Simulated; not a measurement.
# Monolayer Al2O3: surface electronic structure, part 2 of 3

Wanted: the bands by layer, the work function or ionisation potential, and valence spectra of monolayer Al2O3.

DFT, PBEsol, plane-wave PAW, default files, scalar-relativistic (the session's first sound run).

So far, gap on the k-mesh (eV): step 3 (relaxation) 4.82.

### Step 4. Layer-resolved bands, DOS and potential (continued)

A(k,E), total over k along the path and E. Zero: valence-band maximum.

Ten even steps from '_' (0.0 eV⁻¹) to '@' (5.9 eV⁻¹), each cell a mean:
```
__________::..__..==--::__..--==::______..::::::::..________
____________....____..--==--::______::::..__________________
________________..______________..::________________________
__________________..__________....__________________________
____________________::______..______________________________
______________________::::::________________________________
____________________________________________________________
____________________________________________________________
____________________________________________________________
____________________________________________________________
____________________________________________________________
____________________________________________________________
____________________________________________________________
::::::::--::::::::::::::::::::::::::::::..________::::::::::
__::::--..::::--==++++++++++++==--==++==**++****++----::..__
==::______..::..::--==@@@@@@++----::..____....::::::__..--==
____::==++----==--****------****------::::--::------++::____
..::::__::==--::==::::______::::====::==++++==--++::__..::..
____::==--....::--..____________::..--..__________::--..____
====--____..::::__________________..__::..__________..======
--::::::::::::______________________::____::::::::::::::::::
::::..::==--::::::::::::::::::::::::::==..______________::::
```
Columns: k along the path (Å⁻¹) from 0 to 3.44; rows upwards: E (eV) from -5.26 to 8.14.

A(k,E), top over k along the path and E. Zero: valence-band maximum.

Ten even steps from '_' (0.00 eV⁻¹) to '@' (2.39 eV⁻¹), each cell a mean:
```
________________..==--..__..--==::__________________________
____________________..--==--::______________________________
____________________________________________________________
____________________________________________________________
____________________________________________________________
________________________..__________________________________
____________________________________________________________
____________________________________________________________
____________________________________________________________
____________________________________________________________
____________________________________________________________
____________________________________________________________
____________________________________________________________
..::::::::..::..::..::::::::::..::....::__________..::::....
__..::::..::..::::::::::::::::..::::----====++++==::::....__
--..______......::--==@@@@@@++----::..______........__..::--
____..--==----==--****::::::****::::----::------::::--..____
..::::__..------==::..______....====::------::::--::__..::..
____..==--__..::..________________..--____________..::..____
++==--____..::________________________::..____________--==++
........::..________________________..____::::::::::........
........::......__..__......____......::________________....
```
Columns: k along the path (Å⁻¹) from 0 to 3.44; rows upwards: E (eV) from -5.26 to 8.14.

A(k,E), middle over k along the path and E. Zero: valence-band maximum.

Values in eV⁻¹, 12 rows by 16 columns, each cell a mean:
```
0.00 0.00 0.15 0.49 0.06 0.22 0.25 0.25 0.12 0.17 0.56 0.60 0.54 0.37 0.00 0.00
0.00 0.00 0.00 0.05 0.36 0.05 0.01 0.01 0.24 0.38 0.02 0.01 0.01 0.01 0.00 0.00
0.00 0.00 0.00 0.00 0.04 0.40 0.27 0.34 0.22 0.01 0.00 0.00 0.00 0.00 0.00 0.00
0.00 0.00 0.00 0.00 0.00 0.01 0.15 0.04 0.01 0.00 0.00 0.00 0.00 0.00 0.00 0.00
0.00 0.00 0.00 0.00 0.00 0.00 0.01 0.00 0.00 0.00 0.00 0.00 0.00 0.00 0.00 0.00
0.00 0.00 0.00 0.00 0.00 0.01 0.01 0.01 0.00 0.00 0.00 0.00 0.00 0.00 0.00 0.00
0.01 0.01 0.01 0.01 0.02 0.02 0.02 0.02 0.02 0.01 0.01 0.01 0.01 0.01 0.01 0.01
0.18 0.37 0.44 0.44 0.49 0.84 1.28 1.05 0.70 0.53 0.41 0.30 0.22 0.26 0.25 0.17
0.41 0.23 0.28 0.46 0.70 0.69 0.57 0.67 0.60 0.44 0.46 0.44 0.54 0.58 0.42 0.43
0.29 0.37 0.50 0.33 0.25 0.34 0.10 0.21 0.33 0.41 0.49 0.60 0.60 0.45 0.28 0.30
0.21 0.32 0.13 0.35 0.44 0.02 0.01 0.01 0.20 0.36 0.19 0.09 0.03 0.14 0.53 0.29
0.63 0.39 0.77 0.60 0.35 0.33 0.39 0.34 0.36 0.48 0.54 0.11 0.19 0.19 0.13 0.50
```
Columns: k along the path (Å⁻¹) from 0 to 3.44; rows upwards: E (eV) from -5.26 to 8.14.

Peaks of A(k,E) at the labelled points: for each region the eleven nearest the zero at most, each over 6 % of that point's highest, and the highest may be left out; weight and spread sum the levels within three half widths or 0.3 eV, so near peaks share levels. Peaks of the spectral function, the first 40 of 70 rows:

```
point  weight on  E (eV)  A (1/eV)  weight near the peak  rms spread of levels (eV)
    K      total   -5.16     6.393                     1                          0
    K      total   -4.24     6.601                     2                       0.11
    K      total   -4.02     6.915                     3                      0.169
    K      total   -3.84      6.86                     2                      0.097
    K      total   -2.86     6.293                     1                          0
    K      total    -1.3     6.565                     2                      0.099
    K      total   -1.12     6.669                     2                      0.099
    K      total   -0.02      6.37                     1                          0
    K        top   -5.16      1.83                 0.286                          0
    K        top   -4.24     0.692                 0.536                      0.078
    K        top   -4.02     3.045                 0.992                      0.126
    K        top   -3.84     3.093                 0.913                      0.097
    K        top   -2.86     2.031                 0.322                          0
    K        top    -1.3     1.427                 0.611                      0.093
    K        top   -1.12     2.631                 0.611                      0.093
    K        top   -0.02     2.257                 0.355                          0
    K     middle   -5.16     1.408                 0.219                          0
    K     middle   -4.24     4.271                 0.703                      0.025
    K     middle   -2.86     2.066                 0.329                          0
    K     middle   -1.32     2.901                 0.494                      0.041
    K     middle   -0.02     1.374                 0.216                          0
    Γ      total   -5.02     6.365                     1                          0
    Γ      total    -2.1     6.535                     1                          0
    Γ      total   -1.54     13.04                     4                      0.138
    Γ      total   -1.28     12.93                     4                      0.138
    Γ      total    -0.6      12.8                     2                          0
    Γ      total   -0.26     6.582                     1                          0
    Γ      total    4.82     6.371                     1                          0
    Γ      total     7.3     6.463                     2                      0.111
    Γ      total    7.54     6.486                     2                      0.111
    Γ        top   -5.02     0.938                 0.147                          0
    Γ        top    -2.1     2.485                 0.381                          0
    Γ        top   -1.54     4.372                 1.611                      0.135
    Γ        top   -1.28      6.04                 1.611                      0.135
    Γ        top    -0.6     1.918                 0.291                          0
    Γ        top   -0.26     2.093                 0.324                          0
    Γ        top    4.82      1.06                 0.166                          0
    Γ        top     7.3     2.713                 0.769                       0.11
    Γ        top    7.54     2.254                 0.769                       0.11
    Γ     middle   -5.02     2.552                 0.401                          0
```

The DOS has structure finer than the step of the table below, so its rows give means over 1 eV, whole bins alone (the curve runs from -20.5 to 11.6 eV). Peaks (eV: height): total -16.2: 7.00, -2.8: 5.03, -2.0: 5.70, -0.7: 5.34; O 2p -4.3: 2.85, -2.8: 4.22, -2.0: 5.13, -0.7: 5.10; Al 3p 9.3: 1.48, 10.0: 0.795, 10.6: 1.18, 11.0: 1.44; Al 3s -5.6: 0.524, 9.1: 1.10, 9.6: 1.19, 10.6: 0.571; O 2s -16.2: 6.17.

The DOS by E, zero at the valence-band maximum; means over each step; values in states/eV/cell:

```csv
E (eV),total,O 2p,Al 3p,Al 3s,O 2s
-19,0.137,0.00171,0.0202,0.0373,0.0770
-18,0.797,0.0122,0.201,0.107,0.476
-17,2.61,0.0329,0.551,0.130,1.89
-16,2.46,0.0115,0.290,0.0355,2.11
-15,0,0,0,0,0
-14,0,0,0,0,0
-13,0,0,0,0,0
-12,0,0,0,0,0
-11,0,0,0,0,0
-10,0,0,0,0,0
-9,0,0,0,0,0
-8,0,0,0,0,0
-7,0,0,0,0,0
-6,1.33,0.945,0.124,0.219,0.0326
-5,2.10,1.51,0.235,0.229,0.110
-4,2.17,1.65,0.316,0.0980,0.0780
-3,2.89,2.40,0.326,0.0831,0.0539
-2,3.90,3.50,0.258,0.0371,0.0544
-1,3.56,3.40,0.0704,0.00949,0.0248
0,2.06,2.00,0.0199,0.00303,0.0102
1,0,0,0,0,0
2,0,0,0,0,0
3,0,0,0,0,0
4,7.5e-6,0,0,3.5e-6,0
5,0.0967,0.0132,0.00876,0.0381,0.0283
6,0.167,0.0334,0.0273,0.0483,0.0437
7,0.414,0.0900,0.107,0.0924,0.0822
8,1.52,0.256,0.569,0.263,0.191
9,2.86,0.267,0.984,0.616,0.264
10,2.43,0.170,0.553,0.504,0.120
11,2.81,0.168,0.951,0.257,0.0766
```

Sums over each group's atoms; a table of it gives point samples, which can step over narrow peaks. DOS of the group against E, zero at the valence-band maximum; 7 of 10 lines; values in states/eV:

```csv
E (eV),layer 1: O 2p,other layers: O 2p,layer 3: O 2p,layer 2: Al 3p,inner group: Al 3p,layer 2: Al 3s,inner group: Al 3s
-20,0,0,0,0,0,0,0
-18,0.00413,0.00413,0.00172,0.0955,0.0955,0.0432,0.0432
-16,0.00215,0.00215,6.2e-4,0.0762,0.0762,0.00930,0.00930
-14,0,0,0,0,0,0,0
-12,0,0,0,0,0,0,0
-10,0,0,0,0,0,0,0
-8,0,0,0,0,0,0,0
-6,0.159,0.159,0.441,0.0391,0.0391,0.0946,0.0946
-4,0.435,0.435,0.303,0.112,0.112,0.0375,0.0375
-2,1.76,1.76,0.732,0.164,0.164,0.0195,0.0195
0,0.952,0.952,0.800,0.0169,0.0169,0.00113,0.00113
2,0,0,0,0,0,0,0
4,0,0,0,0,0,0,0
6,0.0183,0.0183,0.0276,0.0261,0.0261,0.0474,0.0474
8,0.0394,0.0394,0.180,0.313,0.313,0.141,0.141
10,0.0656,0.0656,0.0550,0.309,0.309,0.182,0.182
```

Simulated valence spectra by photon energy, shown to 13 eV, since a deeper line would dwarf them at some energies; the 100 % can be that line's tail at the edge; this run's widths, added to any smearing of the DOS itself: Gaussian 0.15 eV, Lorentzian 0.05 eV plus 0.08 an eV of depth. The intensity by binding energy, zero at the valence-band maximum; values in % of the maximum within 13 eV:

| binding energy (eV) | 40.8 eV | 100 eV | 1486.7 eV | 9251.7 eV |
| --- | --- | --- | --- | --- |
| -1.0 | 1.41 | 1.47 | 2.60 | 2.20 |
| -0.5 | 2.80 | 2.86 | 4.05 | 2.81 |
| 0.0 | 58.1 | 57.7 | 54.1 | 16.7 |
| 0.5 | 85.8 | 85.6 | 85.2 | 32.1 |
| 1.0 | 72.0 | 72.1 | 72.8 | 28.0 |
| 1.5 | 60.7 | 60.6 | 62.6 | 25.9 |
| 2.0 | 85.9 | 86.1 | 96.5 | 48.1 |
| 2.5 | 63.7 | 64.5 | 81.1 | 48.8 |
| 3.0 | 54.0 | 55.2 | 79.8 | 60.1 |
| 3.5 | 32.0 | 33.1 | 56.0 | 49.0 |
| 4.0 | 32.9 | 34.3 | 61.3 | 55.1 |
| 4.5 | 28.4 | 30.0 | 60.3 | 59.2 |
| 5.0 | 33.4 | 35.9 | 86.9 | 98.3 |
| 5.5 | 35.3 | 37.3 | 84.8 | 99.4 |
| 6.0 | 18.2 | 19.3 | 46.2 | 56.6 |
| 6.5 | 5.30 | 5.72 | 15.1 | 18.2 |
| 7.0 | 2.45 | 2.72 | 8.43 | 10.1 |
| 7.5 | 1.51 | 1.75 | 6.55 | 7.93 |
| 8.0 | 1.07 | 1.31 | 5.93 | 7.27 |
| 8.5 | 0.819 | 1.07 | 5.84 | 7.25 |
| 9.0 | 0.669 | 0.945 | 6.06 | 7.61 |
| 9.5 | 0.572 | 0.880 | 6.52 | 8.26 |
| 10.0 | 0.511 | 0.859 | 7.22 | 9.21 |
| 10.5 | 0.474 | 0.876 | 8.18 | 10.5 |
| 11.0 | 0.458 | 0.929 | 9.47 | 12.2 |
| 11.5 | 0.460 | 1.02 | 11.2 | 14.5 |
| 12.0 | 0.483 | 1.17 | 13.6 | 17.6 |
| 12.5 | 0.530 | 1.39 | 16.8 | 21.8 |

Maxima picked by a test of local sharpness, so broad peaks and shoulders can be missing; peaks within 0.45 eV of a curve's cut are left out. Valence peaks, by row:

```
photon energy (eV)  binding energy (eV)  height (% of the maximum within 13 eV)  main shell  its share (%)
              40.8                16.51                                   9.614        O 2s          89.44
              40.8                 5.41                                      36        O 2p           96.1
              40.8                 4.21                                   37.79        O 2p          96.98
              40.8                 3.66                                   35.01        O 2p          97.29
              40.8                 2.76                                   69.44        O 2p          98.41
              40.8                 1.91                                   89.09        O 2p          99.12
              40.8                 0.71                                     100        O 2p          99.61
              40.8                 0.16                                   78.92        O 2p          99.76
               100                16.46                                    32.7        O 2s          95.08
               100                 5.36                                   38.14        O 2p          90.42
               100                 4.21                                   39.48        O 2p           92.1
               100                 3.66                                   36.31        O 2p          92.84
               100                 2.76                                   70.47        O 2p          95.93
               100                 1.91                                   89.17        O 2p          97.63
               100                 0.71                                     100        O 2p          98.83
               100                 0.16                                   78.46        O 2p          99.25
              1487                16.46                                   447.2        O 2s          97.66
              1487                 5.06                                   88.24        O 2s          37.17
              1487                 4.21                                   71.13        O 2p          44.32
              1487                 3.71                                   64.24        O 2p          45.18
              1487                 2.81                                   90.78        O 2p          62.92
              1487                 1.96                                   97.88        O 2p          75.51
              1487                 0.71                                     100        O 2p          85.67
              1487                 0.16                                   74.34        O 2p          90.22
              9252                16.46                                     581        O 2s          97.44
              9252                 5.46                                   99.93       Al 3s          62.37
              9252                 5.11                                     100       Al 3s          51.47
              9252                 4.26                                    63.8        O 2s          50.13
              9252                 3.71                                    58.2        O 2s           47.5
              9252                 2.91                                   61.47        O 2s          42.42
              9252                 2.26                                   52.78        O 2s          49.83
              9252                 0.71                                   37.58        O 2p          49.42
```

From the valence-band maximum. Planar mean, electrostatic potential against z:

```csv
z (Å),"planar mean, electrostatic potential (eV)"
0.0,8.41
0.5,8.41
1.0,8.41
1.5,8.41
2.0,8.41
2.5,8.41
3.0,8.41
3.5,8.41
4.0,8.41
4.5,8.41
5.0,8.41
5.5,8.39
6.0,8.27
6.5,7.59
7.0,2.41
7.5,-8.72
8.0,-7.64
8.5,-4.38
9.0,-2.29
9.5,-4.78
10.0,-2.83
10.5,-3.88
11.0,-5.81
11.5,-10.1
12.0,-1.12
12.5,7.02
13.0,8.17
13.5,8.37
14.0,8.40
14.5,8.41
15.0,8.41
15.5,8.41
16.0,8.41
16.5,8.41
17.0,8.41
17.5,8.41
18.0,8.41
18.5,8.41
19.0,8.41
```

The intensity has structure finer than the step of the table below, so its rows give means over 1 eV, whole bins alone (the curve runs from -20.5 to 1.41 eV). Peaks (eV: height): O K -1.9: 87.9, -0.7: 99.6; O K, E along x -1.9: 106; O K, E along y -1.9: 106; O K, E along z -5.0: 41.7, -0.3: 186; Al K-beta -16.8: 89.1, -2.7: 99.7.

Shapes are the site's partial DOS without matrix elements, which overweights lines from ligand s bands. The intensity by emission energy less the core level's binding energy, zero at the valence-band maximum; means over each step; 7 of 9 lines; values in % of the unpolarised maximum:

```csv
emission energy less the core level's binding energy (eV),O K,"O K, E along x","O K, E along y","O K, E along z",Al K-beta,"Al K-beta, E along x","Al K-beta, E along y"
-19,0.199,0.132,0.132,0.332,25.6,31.2,31.2
-18,0.363,0.196,0.196,0.695,55.2,68.3,68.3
-17,0.513,0.238,0.238,1.06,84.6,102,102
-16,0.389,0.215,0.215,0.736,63.4,69.3,69.3
-15,0.244,0.197,0.197,0.339,25.1,26.9,26.9
-14,0.226,0.219,0.219,0.242,11.3,12.5,12.5
-13,0.254,0.263,0.263,0.235,6.59,7.30,7.30
-12,0.308,0.331,0.331,0.264,4.55,5.02,5.02
-11,0.398,0.434,0.434,0.324,3.62,3.92,3.92
-10,0.546,0.603,0.603,0.431,3.31,3.50,3.50
-9,0.816,0.911,0.911,0.626,3.58,3.67,3.67
-8,1.42,1.60,1.60,1.05,4.87,4.82,4.82
-7,3.59,4.17,4.17,2.43,9.86,9.46,9.46
-6,20.7,24.3,24.3,13.5,38.6,38.3,38.3
-5,34.3,34.3,34.3,34.2,67.0,64.2,64.2
-4,36.1,46.7,46.7,15.1,76.2,65.8,65.8
-3,55.2,64.8,64.8,35.9,87.0,75.0,75.0
-2,77.8,92.7,92.7,48.0,73.6,71.5,71.5
-1,79.8,68.3,68.3,103,30.2,26.3,26.3
0,50.4,18.1,18.1,115,12.1,9.05,9.05
```

Sums over each group's atoms; left-over states aren't shared out by site. Site centres, by row:

```csv
group,element,shell,occupied states,centre of occupied part (eV),centre up to the window's top (eV)
layer 1,O,2s,1.615,-15.78,-12.18
layer 1,O,2p,5.203,-2.325,-1.764
layer 2,Al,3s,0.4942,-8.677,3.105
layer 2,Al,3p,1.206,-9.447,1.626
layer 3,O,2s,1.685,-15.77,-12.53
layer 3,O,2p,5.049,-2.753,-1.702
inner group,Al,3s,0.4942,-8.677,3.105
inner group,Al,3p,1.206,-9.447,1.626
other layers,O,2s,1.615,-15.78,-12.18
other layers,O,2p,5.203,-2.325,-1.764
```

Window up to 11.6 eV. Shell moments, by row:

```
element  shell  occupied states an atom  centre of occupied part (eV)  rms width of occupied part (eV)  centre up to the window's top (eV)  rms width up to the window's top (eV)
      O     2s                    1.639                        -15.78                            3.487                               -12.3                                  9.147
      O     2p                    5.151                        -2.465                            1.931                              -1.743                                  3.374
     Al     3s                   0.4942                        -8.677                            6.064                               3.105                                  9.268
     Al     3p                    1.206                        -9.447                            6.788                               1.626                                  10.41
```

The spectra weight each projected shell by its atomic cross section (Dirac–Hartree–Slater) and angular factor, for linear light with the analyser at 54.7° from the polarisation. Broadening, on top of any smearing of the DOS itself: a Gaussian of 0.15 eV and a Lorentzian of 0.05 eV plus 0.08 times the binding energy (full widths), Fermi edge at 77 K. Each atom is damped by exp[−depth/(λ cos θ)], θ = 30° from the normal, λ from the universal curve. Curves are cut 10 eV under the photon energy, above any shell that the free atom's threshold puts out of reach, or at the lower edge of the window: 20.5 eV at 40.8 eV, 20.5 eV at 100 eV, 20.5 eV at 1486.7 eV and 20.5 eV at 9251.7 eV. Dipole terms alone, which is rough above 3 keV; no background, satellites or final-state effects.

Share of each shell in the spectrum's area (%), by photon energy:

```csv
shell,40.8 eV,100 eV,1486.7 eV,9251.7 eV
O 2s,7.2,21.7,76.3,85.9
O 2p,91.4,75.8,16.4,3.1
Al 3s,0.5,0.9,5.7,10.5
Al 3p,0.9,1.6,1.6,0.5
```

Cross sections used, in Mb an electron:

```csv
shell,40.8 eV,100 eV,1486.7 eV,9251.7 eV
O 2s,0.40,0.26,9.4e-4,4.8e-6
O 2p,1.6,0.29,6.3e-5,5.3e-8
Al 3s,0.15,0.053,3.5e-4,2.9e-6
Al 3p,0.10,0.040,4.0e-5,5.9e-8
```

Measured cost: 12 s on 2 threads of Arm Neoverse V1, shared host (SCF, states at listed k-points, fields at the nuclei and DOS, PBEsol, Al2O3, 5 atoms, k-mesh 12×12×1, cutoff 420 eV).

(Part 2 of 3 ends here.)

[Logs are printed without paths, hosts, clocks, repeated set-up lines and the standing remarks that a program may print on its own settings, such as how far it seeks lower states.]

[Hosts, paths, dates, database ids (printed as entryN), source tags and the programs' standing remarks are cut or masked in the printed files.]

[Maps of the electrostatic potential energy from the program leave out the sawtooth potential of an applied field or a dipole correction, so their vacuum need not be flat; work functions include it.]
